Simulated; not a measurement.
**Charge state +1 of Mg_i (void) in SnO2 (P4_2/mnm)**

How does the lattice of SnO2 (P4_2/mnm) respond to Mg_i (void) at charge +1, and which states lie at the filling edge? The model is a cell of 72 host atoms with 1 Mg put in.

Method: plane-wave PAW DFT, r2SCAN; relaxation and single points of a defect supercell at fixed charge in a uniform background.

### Step 1. Set-up

The cell holds 73 atoms: 24 Sn, 48 O and 1 Mg. Cell: a = 9.516 Å, b = 9.516 Å, c = 9.602 Å, α = 90.0°, β = 90.0°, γ = 90.0°. It derives from SnO2 (space group P4_2/mnm). Nearest the centre at fractional (0.000, 0.250, 0.750): Mg73 at 0.00 Å, O17 at 1.90 Å, O15 at 1.90 Å, O54 at 1.90 Å, O52 at 1.90 Å, Sn32 at 2.51 Å, Sn14 at 2.51 Å, Sn49 at 2.51 Å. The cell carries charge +1.

Coordinates:

```xyz
73
Lattice="9.5155 0.0000 0.0000 0.0000 9.5155 0.0000 0.0000 0.0000 9.6020" Properties=species:S:1:pos:R:3 pbc="T T T"
Sn    2.3789    2.3789    1.6003
Sn    0.0000    0.0000    0.0000
O     0.9233    3.8345    1.6003
O     3.8345    0.9233    1.6003
O     1.4556    1.4556    0.0000
O     3.3022    3.3022    0.0000
Sn    2.3789    2.3789    4.8010
Sn    0.0000    0.0000    3.2007
O     0.9233    3.8345    4.8010
O     3.8345    0.9233    4.8010
O     1.4556    1.4556    3.2007
O     3.3022    3.3022    3.2007
Sn    2.3789    2.3789    8.0017
Sn    0.0000    0.0000    6.4014
O     0.9233    3.8345    8.0017
O     3.8345    0.9233    8.0017
O     1.4556    1.4556    6.4014
O     3.3022    3.3022    6.4014
Sn    2.3789    7.1366    1.6003
Sn    0.0000    4.7578    0.0000
O     0.9233    8.5922    1.6003
O     3.8345    5.6810    1.6003
O     1.4556    6.2134    0.0000
O     3.3022    8.0599    0.0000
Sn    2.3789    7.1366    4.8010
Sn    0.0000    4.7578    3.2007
O     0.9233    8.5922    4.8010
O     3.8345    5.6810    4.8010
O     1.4556    6.2134    3.2007
O     3.3022    8.0599    3.2007
Sn    2.3789    7.1366    8.0017
Sn    0.0000    4.7578    6.4014
O     0.9233    8.5922    8.0017
O     3.8345    5.6810    8.0017
O     1.4556    6.2134    6.4014
O     3.3022    8.0599    6.4014
Sn    7.1366    2.3789    1.6003
Sn    4.7578    0.0000    0.0000
O     5.6810    3.8345    1.6003
O     8.5922    0.9233    1.6003
O     6.2134    1.4556    0.0000
O     8.0599    3.3022    0.0000
Sn    7.1366    2.3789    4.8010
Sn    4.7578    0.0000    3.2007
O     5.6810    3.8345    4.8010
O     8.5922    0.9233    4.8010
O     6.2134    1.4556    3.2007
O     8.0599    3.3022    3.2007
Sn    7.1366    2.3789    8.0017
Sn    4.7578    0.0000    6.4014
O     5.6810    3.8345    8.0017
O     8.5922    0.9233    8.0017
O     6.2134    1.4556    6.4014
O     8.0599    3.3022    6.4014
Sn    7.1366    7.1366    1.6003
Sn    4.7578    4.7578    0.0000
O     5.6810    8.5922    1.6003
O     8.5922    5.6810    1.6003
O     6.2134    6.2134    0.0000
O     8.0599    8.0599    0.0000
Sn    7.1366    7.1366    4.8010
Sn    4.7578    4.7578    3.2007
O     5.6810    8.5922    4.8010
O     8.5922    5.6810    4.8010
O     6.2134    6.2134    3.2007
O     8.0599    8.0599    3.2007
Sn    7.1366    7.1366    8.0017
Sn    4.7578    4.7578    6.4014
O     5.6810    8.5922    8.0017
O     8.5922    5.6810    8.0017
O     6.2134    6.2134    6.4014
O     8.0599    8.0599    6.4014
Mg    0.0000    2.3789    7.2015
```

Known beforehand: the electronic dielectric constant, (4.60, 4.60, 4.91), and the static one, (13.48, 13.48, 10.42), from a response run on this crystal (DFPT, PBEsol) at that run's own cell.

The cell's shortest repeat is 9.5 Å.

The run is spin-polarised, with the moment locked to 1 μB.

### Step 2. Relaxation, r2SCAN

Each atom starts 0.05 Å or so off its site in a random direction: a symmetric start keeps its symmetry, and would miss off-centre moves and Jahn–Teller distortions. Forces are taken at one point at (¼, ¼, ¼). The cell holds 1 electron fewer than the neutral one, with a uniform background that keeps it neutral on the whole. The electron count is odd, so at least one spin is unpaired; this run locks the moment at 1 μB.

The input, qp1_M1.relax/input.yaml:

```yaml
crystal:
  lattice:
    - [4.75775154, 0.0, 0.0]
    - [0.0, 4.75775154, 0.0]
    - [0.0, 0.0, 3.20068146]
  atoms:
    - { symbol: Sn, position: [0.5, 0.5, 0.5] }
    - { symbol: Sn, position: [0.0, 0.0, 0.0] }
    - { symbol: O, position: [0.19405723, 0.80594277, 0.5] }
    - { symbol: O, position: [0.80594277, 0.19405723, 0.5] }
    - { symbol: O, position: [0.30594277, 0.30594277, 0.0] }
    - { symbol: O, position: [0.69405723, 0.69405723, 0.0] }
  supercell: [2, 2, 3]
  defects: [{ interstitial: { symbol: Mg, position: [0.0, 0.25, 0.75] } }]
total_charge: 1
basis:
  ecutwfc: 500
  xc_grid: 2
hamiltonian:
  xc: r2scan
  pseudopotentials: { kind: paw, paw: { folder: soft_1 } }
kpoints:
  mp_grid: { grid: [1, 1, 1], shift: [0.25, 0.25, 0.25] }
magnetization:
  spin_polarized: true
  initial_magnetization: 1
  spin_locking: { lock_magnetization: hard }
scf:
  occupations: { method: fixed }
  max_iter: 60
output:
  forces: true
  charged_corrections: { epsilon: [4.6, 4.6, 4.91], static_epsilon: [13.48, 13.48, 10.42] }
relax:
  f_tol: 0.02
  max_steps: 80
  random_displacement: { amplitude: 0.05, seed: 1595 }
checkpoint:
  write: "../qp1_M1.relax.run"
  compress: false
  write_wavefunctions: true
  write_every: 100000
```

Run with:

```
$ dft run input.yaml --threads 4 --pin off --max-ram 15073MiB --backend cpu --events-out ev --progress --plain --runs-dir out
```

Numbers of over 12 decimals in the logs are rounded to 6 here.

What it wrote:

```text
[... repeated set-up lines and file paths are left out, and long positions are rounded to six places ...]
Warning: This run holds its total moment fixed (magnetization.spin_locking.lock_magnetization: hard) and mixes its density by anderson or broyden (scf.mixing.algorithm, typed or taken by auto). [...]
Engine: dft, aarch64-unknown-linux-gnu
Pseudopotentials: kind: paw
Pseudopotential: Sn, paw, valence charge 14, recommended cutoff 500 eV (meta_gga), soft_1/Sn.paw
Pseudopotential: O, paw, valence charge 6, recommended cutoff 500 eV (meta_gga), soft_1/O.paw
Pseudopotential: Mg, paw, valence charge 10, recommended cutoff 500 eV (meta_gga), soft_1/Mg.paw
Functional definition: r2SCAN
  parameter k0 = 0.174
  parameter k1 = 0.065
  parameter a1 = 4.9479
  exchange = r2scan_x(k0 = k0, k1 = k1, a1 = a1)
  correlation = r2scan_c
Crystal: 73 atoms, lattice volume = 869.415 Å³
Basis set: ecut = 500 eV, 22119 PW (Γ), exchange–correlation on 144×144×144 points (8 copies of the dense FFT grid, shifted against one another)
Bands: 390, of which v1, the nominal top of the filled ones, is band 317 counted from 1 (316 counted from 0)
Symmetry: 1 space group operations
k-points: 1
Non-local potential: Sn, projectors of the file, l = 0: 2, l = 1: 2, l = 2: 2, l = 3: 1
Non-local potential: O, projectors of the file, l = 0: 2, l = 1: 2, l = 2: 1
Non-local potential: Mg, projectors of the file, l = 0: 3, l = 1: 2, l = 2: 1
PAW form: soft (Blöchl's): semilocal exchange-correlation on the pseudo side does not see the compensation charge
PAW frozen core: Sn, regenerated for the run's functional (the file was generated under x = pbe(κ = 0.804, μ = 0.219515), c = pbe(β = 0.066725))
PAW frozen core: O, regenerated for the run's functional (the file was generated under x = pbe(κ = 0.804, μ = 0.219515), c = pbe(β = 0.066725))
PAW frozen core: Mg, regenerated for the run's functional (the file was generated under x = pbe(κ = 0.804, μ = 0.219515), c = pbe(β = 0.066725))
PAW one-centre angular grid: Sn, 590 points (default); XC on 160 Gauss nodes
PAW one-centre angular grid: O, 302 points (default); XC on 160 Gauss nodes
PAW one-centre angular grid: Mg, 302 points (default); XC on 224 Gauss nodes
Initial density: superposition of atomic densities (chi_scale 0.1, normalization cell, long waves kept (reshape's long-wave potential 0.44 eV rms))
Starting moments: Σ|m| = 1 μB on 73 of 73 sites
Initial wavefunctions: pseudopotential atomic-orbital guess
Functional: x = r2scan, c = r2scan; τ floored in thin density (d = 2e-4 eV/Å³)
SCF iter   1: F=—  HF=-174168.914433 eV  |F-HF|=—  |Δ(HF+E_count)|=         —  Δρ=4.31e-2 (↑4.23e-2 ↓4.31e-2)  dr2=5.19e1  dr2_τ=1.56e0  dr2_m=1.33e-2  M=1.000 μB ∫|m|=1.012 μB  β_m=1.20  ethr=3.10e-3  ⟨swp⟩=4.0  Hψ=2513  notcnv=0  defer=138
preconditioner: auto → Resta (q_TF=auto, 2.588 Å⁻¹)  ε∞=3.2  [insulator: Δε(μ)=1.286 eV  Ē_g=21.135 eV  n_scr=250 (ndim 8)  ℏωp=31.5 eV  f_vac=0.000  ε∞_Penn≈3.2]
spin=Collinear: Resta preconditioning applied to the charge; magnetization (m = ρ↑ − ρ↓) channel mixes plain (no charge-response kernel on spin).
SCF iter   2: F=—  HF=-174164.139493 eV  |F-HF|=—  |Δ(HF+E_count)|=    4.77e0  Δρ=2.77e-2 (↑2.77e-2 ↓2.77e-2)  dr2=2.00e1  dr2_τ=1.31e-1  dr2_m=4.77e-4  M=1.000 μB ∫|m|=1.070 μB  β_m=1.20  ethr=3.10e-3  ⟨swp⟩=3.0  Hψ=1487  notcnv=0  defer=139  κ⁻¹=1.0e0(r=1)
SCF iter   3: F=—  HF=-174163.993164 eV  |F-HF|=—  |Δ(HF+E_count)|=   1.46e-1  Δρ=1.36e-2 (↑1.35e-2 ↓1.36e-2)  dr2=3.41e0  dr2_τ=4.56e-2  dr2_m=4.06e-4  M=1.000 μB ∫|m|=1.087 μB  β_m=1.20  ethr=3.10e-3  ⟨swp⟩=3.0  Hψ=1282  notcnv=0  defer=143  κ⁻¹=8.5e-2(r=2)
SCF iter   4: F=—  HF=-174164.235487 eV  |F-HF|=—  |Δ(HF+E_count)|=   2.42e-1  Δρ=6.51e-3 (↑6.51e-3 ↓6.45e-3)  dr2=6.31e-1  dr2_τ=1.60e-2  dr2_m=1.42e-4  M=1.000 μB ∫|m|=1.082 μB  β_m=1.20  ethr=5.38e-4  ⟨swp⟩=2.5  Hψ=1279  notcnv=0  defer=142  κ⁻¹=1.3e-2(r=3)
SCF iter   5: F=—  HF=-174164.335023 eV  |F-HF|=—  |Δ(HF+E_count)|=   9.95e-2  Δρ=1.39e-3 (↑1.39e-3 ↓1.33e-3)  dr2=3.92e-2  dr2_τ=7.48e-4  dr2_m=1.09e-4  M=1.000 μB ∫|m|=1.082 μB  β_m=1.20  ethr=9.97e-5  ⟨swp⟩=2.0  Hψ=934  notcnv=0  defer=143  κ⁻¹=3.2e-4(r=4)
SCF iter   6: F=—  HF=-174164.352644 eV  |F-HF|=—  |Δ(HF+E_count)|=   1.76e-2  Δρ=6.51e-4 (↑5.55e-4 ↓6.51e-4)  dr2=5.53e-3  dr2_τ=1.50e-4  dr2_m=1.83e-4  M=1.000 μB ∫|m|=1.085 μB  β_m=1.20  ethr=6.19e-6  ⟨swp⟩=3.0  Hψ=1383  notcnv=0  defer=143  κ⁻¹=1.4e-4(r=5)
SCF iter   7: F=—  HF=-174164.357074 eV  |F-HF|=—  |Δ(HF+E_count)|=   4.43e-3  Δρ=2.64e-4 (↑2.64e-4 ↓2.63e-4)  dr2=1.16e-3  dr2_τ=2.88e-5  dr2_m=6.77e-6  M=1.000 μB ∫|m|=1.085 μB  β_m=1.20  ethr=8.74e-7  ⟨swp⟩=2.0  Hψ=1348  notcnv=0  defer=143  κ⁻¹=2.5e-5(r=6)
SCF iter   8: F=—  HF=-174164.357266 eV  |F-HF|=—  |Δ(HF+E_count)|=   1.91e-4  Δρ=1.11e-4 (↑1.11e-4 ↓1.08e-4)  dr2=2.56e-4  dr2_τ=5.07e-6  dr2_m=2.19e-6  M=1.000 μB ∫|m|=1.084 μB  β_m=1.20  ethr=1.83e-7  ⟨swp⟩=2.0  Hψ=1146  notcnv=0  defer=143  κ⁻¹=6.9e-6(r=7)
SCF iter   9: F=—  HF=-174164.357329 eV  |F-HF|=—  |Δ(HF+E_count)|=   6.30e-5  Δρ=3.10e-5 (↑3.10e-5 ↓3.09e-5)  dr2=2.15e-5  dr2_τ=3.42e-7  dr2_m=2.43e-7  M=1.000 μB ∫|m|=1.084 μB  β_m=1.20  ethr=4.04e-8  ⟨swp⟩=2.0  Hψ=1274  notcnv=0  defer=143  κ⁻¹=1.0e-6(r=8)
SCF iter  10: F=-174164.357337 eV  HF=-174164.357340 eV  |F-HF|=2.77e-6  |Δ(HF+E_count)|=   1.15e-5  Δρ=1.60e-5 (↑1.60e-5 ↓1.58e-5)  dr2=3.71e-6  dr2_τ=1.23e-7  dr2_m=3.77e-8  M=1.000 μB ∫|m|=1.084 μB  ethr=1.58e-9  ⟨swp⟩=4.0  Hψ=2058  notcnv=0
SCF 1 converged in 10 iterations: F = -174164.357337 eV  dr2 = 3.71e-6
  greatest PAW one-centre occupation: 1.000 electrons in one spin orbital (limit 2), on the Mg atom at site 72 (counted from 0), in its partial waves of l = 0
relax step   1: F+E_penalty+E_count = -174164.35733731 eV  Δ(F+E_penalty+E_count) = +0.000e0 eV  max|allowed force component| = 6.522e0 eV/Å  Δτ_max = 0.0000 Å  (10 SCF iters, dr2 threshold 1.00e-5 eV, accepted)
[... the SCF cycles and remarks between the steps are left out from here to the last step ...]
relax step   2: F+E_penalty+E_count = -174168.33729546 eV  Δ(F+E_penalty+E_count) = -3.980e0 eV  max|allowed force component| = 1.054e0 eV/Å  Δτ_max = 0.1990 Å  (9 SCF iters, dr2 threshold 1.00e-4 eV, accepted)
relax step   3: F+E_penalty+E_count = -174168.69693012 eV  Δ(F+E_penalty+E_count) = -3.596e-1 eV  max|allowed force component| = 5.981e-1 eV/Å  Δτ_max = 0.0554 Å  (7 SCF iters, dr2 threshold 6.95e-5 eV, accepted)
relax step   4: F+E_penalty+E_count = -174168.79703952 eV  Δ(F+E_penalty+E_count) = -1.001e-1 eV  max|allowed force component| = 2.306e-2 eV/Å  Δτ_max = 0.0431 Å  (7 SCF iters, dr2 threshold 2.24e-5 eV, accepted)
relax step   5: F+E_penalty+E_count = -174168.79704293 eV  Δ(F+E_penalty+E_count) = -3.405e-6 eV  max|allowed force component| = 2.315e-2 eV/Å  Δτ_max = 0.0000 Å  (5 SCF iters, accepted)
SCF iter   1: F=—  HF=-174168.796006 eV  |F-HF|=—  |Δ(HF+E_count)|=         —  Δρ=1.99e-4 (↑1.97e-4 ↓1.99e-4)  dr2=6.30e-4  dr2_τ=1.82e-3  dr2_m=2.77e-7  M=1.000 μB ∫|m|=1.076 μB  β_m=1.20  ethr=1.61e-6  ⟨swp⟩=4.0  Hψ=1495  notcnv=0  defer=143
SCF iter   2: F=—  HF=-174168.796576 eV  |F-HF|=—  |Δ(HF+E_count)|=   5.70e-4  Δρ=1.34e-4 (↑1.34e-4 ↓1.33e-4)  dr2=2.77e-4  dr2_τ=4.12e-6  dr2_m=8.93e-9  M=1.000 μB ∫|m|=1.076 μB  β_m=1.20  ethr=9.95e-8  ⟨swp⟩=2.0  Hψ=1465  notcnv=0  defer=143  κ⁻¹=1.0e0(r=1)
SCF iter   3: F=—  HF=-174168.796572 eV  |F-HF|=—  |Δ(HF+E_count)|=   4.32e-6  Δρ=7.31e-5 (↑7.31e-5 ↓7.31e-5)  dr2=8.46e-5  dr2_τ=1.68e-6  dr2_m=1.93e-9  M=1.000 μB ∫|m|=1.076 μB  β_m=1.20  ethr=4.38e-8  ⟨swp⟩=2.5  Hψ=1133  notcnv=0  defer=139  κ⁻¹=3.2e-2(r=2)
SCF iter   4: F=—  HF=-174168.797686 eV  |F-HF|=—  |Δ(HF+E_count)|=   1.11e-3  Δρ=2.24e-5 (↑2.24e-5 ↓2.21e-5)  dr2=1.29e-5  dr2_τ=1.46e-7  dr2_m=2.82e-9  M=1.000 μB ∫|m|=1.076 μB  β_m=1.20  ethr=1.34e-8  ⟨swp⟩=2.0  Hψ=1215  notcnv=0  defer=139  κ⁻¹=7.9e-4(r=3)
SCF iter   5: F=—  HF=-174168.797690 eV  |F-HF|=—  |Δ(HF+E_count)|=   4.75e-6  Δρ=1.00e-5 (↑9.44e-6 ↓1.00e-5)  dr2=2.81e-6  dr2_τ=3.28e-8  dr2_m=5.21e-9  M=1.000 μB ∫|m|=1.076 μB  β_m=1.20  ethr=2.04e-9  ⟨swp⟩=2.5  Hψ=1274  notcnv=0  defer=139  κ⁻¹=2.8e-4(r=4)
SCF iter   6: F=—  HF=-174168.797691 eV  |F-HF|=—  |Δ(HF+E_count)|=   1.86e-7  Δρ=2.52e-6 (↑2.52e-6 ↓2.50e-6)  dr2=1.26e-7  dr2_τ=2.85e-9  dr2_m=2.18e-9  M=1.000 μB ∫|m|=1.076 μB  β_m=1.20  ethr=4.43e-10  ⟨swp⟩=3.0  Hψ=1497  notcnv=0  defer=139  κ⁻¹=5.6e-5(r=5)
SCF iter   7: F=-174168.797691 eV  HF=-174168.797691 eV  |F-HF|=1.05e-7  |Δ(HF+E_count)|=   9.62e-8  Δρ=1.71e-6 (↑1.70e-6 ↓1.71e-6)  dr2=4.56e-8  dr2_τ=1.22e-9  dr2_m=8.92e-11  M=1.000 μB ∫|m|=1.076 μB  ethr=1.58e-11  ⟨swp⟩=3.5  Hψ=2053  notcnv=0
SCF 6 converged in 7 iterations: F = -174168.797691 eV  dr2 = 4.56e-8
relax step   6: F+E_penalty+E_count = -174168.79769070 eV  Δ(F+E_penalty+E_count) = -6.478e-4 eV  max|allowed force component| = 1.637e-2 eV/Å  Δτ_max = 0.0044 Å  (7 SCF iters, accepted)
NSCF: frozen V_eff on 1 k-points
the band table was solved once a step of the walk had ended and its energy, with any forces and stress, was formed, with the checks that follow a solve (3378 applications of the Hamiltonian). They found nothing against the state; [...]
iter 1 solved again at ethr=7.22e-12 eV; its pass at ethr=3.10e-3 eV (dr2=4.57e-8 eV) is discarded
SCF iter   1: F=—  HF=-174168.797691 eV  |F-HF|=—  |Δ(HF+E_count)|=         —  Δρ=1.70e-6 (↑1.70e-6 ↓1.70e-6)  dr2=4.56e-8  dr2_τ=1.22e-9  dr2_m=8.95e-11  M=1.000 μB ∫|m|=1.076 μB  β_m=1.20  ethr=7.22e-12  ⟨swp⟩=1.0  Hψ=2168  notcnv=0
SCF iter   2: F=-174168.797691 eV  HF=-174168.797691 eV  |F-HF|=5.93e-8  |Δ(HF+E_count)|=   5.45e-8  Δρ=1.30e-6 (↑1.30e-6 ↓1.30e-6)  dr2=2.87e-8  dr2_τ=6.51e-10  dr2_m=2.77e-12  M=1.000 μB ∫|m|=1.076 μB  ethr=7.20e-12  ⟨swp⟩=3.0  Hψ=1428  notcnv=0
SCF 7 converged in 2 iterations: F = -174168.797691 eV  dr2 = 2.87e-8
NSCF: frozen V_eff on 1 k-points
the band table was solved once a step of the walk had ended and its energy, with any forces and stress, was formed, with the checks that follow a solve (2460 applications of the Hamiltonian). They found nothing against the state; [...]
SCF converged after 2 iterations
Stability not checked: this state was not tested for a lower state beside it, because the mixer in use, unlike msr1, does not test its closes by its own steps (another_mixer; see scf.mixing.algorithm and scf.lower_state_search)
Magnetization: 1.0000 μB (317.0000 up, 316.0000 down)
Absolute magnetization: 1.0583 μB (∫|ρ↑−ρ↓|, with the PAW one-centre terms)
Spin contamination: 0.0002 ħ² per cell (⟨S²⟩ above its minimum at these occupations)
Per-site moments (μB) at R_I (Å): [(0.00790057, 0.845380), (0.00825737, 0.844904), (0.00751584, 0.845430), [... 70 left out ...]
Free energy (F): -174168.797691 eV
Harris-Foulkes:  -174168.797691 eV  (|F-HF|=5.93e-8)
Internal energy: -174168.797691 eV  (E = F + TS)
E sigma→0 (E₀):  -174168.797691 eV
Fermi energy:    11.898127 (↑ 11.898127, ↓ 8.977447) eV
--- Per-component energies (eV) ---
  E_band       = -2112.467453
  E_kinetic    = 12334.990869
  E_local      = -39487.301409  (includes V_loc(G=0)·N_el)
  E_nonlocal   = 6169.189819
  E_hartree    = 17891.419925
  E_xc         = -6181.269222
  E_vxc        = -6948.521515  (∫ρ·V_xc dr)
  E_paw        = -113821.198638  (= ΣΔE_a)
  E_vpaw       = -10399.122752  (= ΣTr[D̂ρ^β])
  E_aug_tail   = 0.015049  (compensation charges beyond the density's cutoff)
  E_vtau       = 435.441660  (kinetic-family band-sum trace: ∫τ·v_τ [+ j·A + Jᵃ·Aᵃ] dr)
  E_ewald      = -51090.732409
  E_core_change = 16.088327  (= ΣΔE_core)
  E_smearing   = -0.000000  (= −TS)
  E_closure    = -0.000000  (closes the sum)
  E_deformation_potential = 17.937608  (in the stress; not in F)
  Σ components = -174168.797691   (vs F -174168.797691, Δ=0.00e0)
--- Forces (eV/Å), atoms counted from 1 ---
  atom   1  Sn     0.00032523    -0.00202684     0.00613318
  atom   2  Sn     0.00462043     0.00424152    -0.00243439
  [... 10 atoms left out ...]
  atom  13  Sn     0.01369630     0.00405740    -0.00039913
  atom  14  Sn     0.00009399    -0.00100950    -0.00480600
  atom  15  O     -0.00252252    -0.00282797    -0.00385297
  [... 1 atom left out ...]
  atom  17  O     -0.00443988    -0.00432479    -0.00874376
  [... 14 atoms left out ...]
  atom  32  Sn    -0.00332316     0.00104843    -0.00053579
  [... 9 atoms left out ...]
  atom  42  O      0.00438137     0.00114036    -0.00200744
  [... 6 atoms left out ...]
  atom  49  Sn    -0.00093487     0.00123191     0.00119879
  [... 2 atoms left out ...]
  atom  52  O     -0.00530096     0.00000945     0.00281248
  [... 1 atom left out ...]
  atom  54  O      0.00558985    -0.00163289    -0.00133838
  [... 18 atoms left out ...]
  atom  73  Mg     0.00568602     0.00820562     0.01634617
  max |Σ_I F_I| component: 7.29e-4 eV/Å
--- Charged-cell corrections in eV (Makov–Payne, q = +1.000 e, ε = [13.480, 13.480, 10.420]) ---
  F (periodic)     = -174168.797691  (uncorrected; the corrections below are reported, never added to it)
  E_corr1          = +0.171879  (monopole, q²α_M/2ε̄L, of the cell on which ε is isotropic)
  F Makov-Payne    = -174168.625811  (F + E_corr1; no measured alignment; for a localised charge, not one spread in a band: unchecked)
  no potential alignment in this run, which stands beside a crystal: run the host's input off dft write-host-input, and read the two finished runs by dft place-levels (neither reads a slab, a wire or a sheet, whose cell leaves a vacuum)
--- Band table (eV) ---
  k-point 0 ↑: bands = ["-66.5580", "-31.7029", "-31.6913", "-31.6906", [... 382 left out ...] "21.0754", "21.0963", "21.1466", "21.1944"]
  k-point 0 ↓: bands = ["-66.5577", "-31.7025", "-31.6908", "-31.6901", [... 382 left out ...] "21.1116", "21.1339", "21.1836", "21.2328"]
--- Relaxed structure (6 steps of the walk, 6 accepted, 0 SCFs on fresh bases) ---
  F+E_penalty+E_count = -174168.79769070 eV   max|allowed force component| = 1.637e-2 eV/Å
  atoms:
    - { symbol: Sn, position: [0.247950, 0.248301, 0.166957] }
    - { symbol: Sn, position: [0.001653, -0.000256, 0.000188] }
    [... 10 atoms left out ...]
    - { symbol: Sn, position: [0.275807, 0.255429, 0.837693] }
    - { symbol: Sn, position: [0.005743, -0.024966, 0.661879] }
    - { symbol: O, position: [0.101025, 0.405566, 0.826552] }
    [... 1 atom left out ...]
    - { symbol: O, position: [0.155538, 0.149973, 0.672937] }
    [... 14 atoms left out ...]
    - { symbol: Sn, position: [-0.004620, 0.525374, 0.661829] }
    [... 9 atoms left out ...]
    - { symbol: O, position: [0.849235, 0.341405, -0.009228] }
    [... 6 atoms left out ...]
    - { symbol: Sn, position: [0.725231, 0.244938, 0.837624] }
    [... 2 atoms left out ...]
    - { symbol: O, position: [0.900125, 0.094786, 0.826471] }
    [... 1 atom left out ...]
    - { symbol: O, position: [0.845441, 0.350410, 0.673317] }
    [... 18 atoms left out ...]
    - { symbol: Mg, position: [0.000544, 0.250179, 0.750405] }
```

Wall time 7.5 min (4 threads of Arm Neoverse V1, shared host); peak memory 5 GiB; 30 min of CPU time.

The steps of the relaxation:

| step | energy less that of the first step (eV) | largest force component (eV/Å) |
| --- | --- | --- |
| 1 | 0.0000 | 6.5221 |
| 2 | -3.9800 | 1.0545 |
| 3 | -4.3396 | 0.5981 |
| 4 | -4.4397 | 0.0231 |
| 5 | -4.4397 | 0.0232 |
| 6 | -4.4404 | 0.0164 |

The atoms that moved most (Å, from the sites as typed, ahead of the random displacement, the mean shift of all atoms taken out):

| atom | dx | dy | dz | length |
| --- | --- | --- | --- | --- |
| Sn49 | -0.241 | -0.050 | 0.043 | 0.250 |
| Sn13 | 0.240 | 0.050 | 0.044 | 0.249 |
| Sn32 | -0.049 | 0.240 | -0.044 | 0.249 |
| Sn14 | 0.049 | -0.239 | -0.044 | 0.248 |
| O5 | -0.015 | 0.055 | -0.089 | 0.106 |
| O42 | 0.016 | -0.055 | -0.086 | 0.104 |
| O9 | -0.054 | -0.013 | 0.086 | 0.103 |
| O46 | 0.054 | 0.012 | 0.086 | 0.102 |

The largest force component ends at 0.0164 eV/Å, within the tolerance of 0.02 eV/Å. The energy fell by 4.44 eV, counted from the randomly displaced start.

Neighbours of Mg73 at the end:

| atom | distance (Å) |
| --- | --- |
| O52 | 1.906 |
| O15 | 1.907 |
| O54 | 1.907 |
| O17 | 1.907 |
| Sn13 | 2.751 |
| Sn49 | 2.751 |
| Sn14 | 2.753 |
| Sn32 | 2.754 |

(Part 1 of 2 ends here.)

[Logs are printed without paths, hosts, clocks, repeated set-up lines and the standing remarks that a program may print on its own settings, such as how far it seeks lower states.]

[Hosts, paths, dates, database ids (printed as entryN), source tags and the programs' standing remarks are cut or masked in the printed files.]

[A defect's name tells the site on which it was built; relaxed atoms can leave that site.]

[For some hosts the program warned that the k-mesh of the response run may be too coarse for force constants and the static dielectric constant; such warnings are not shown here.]
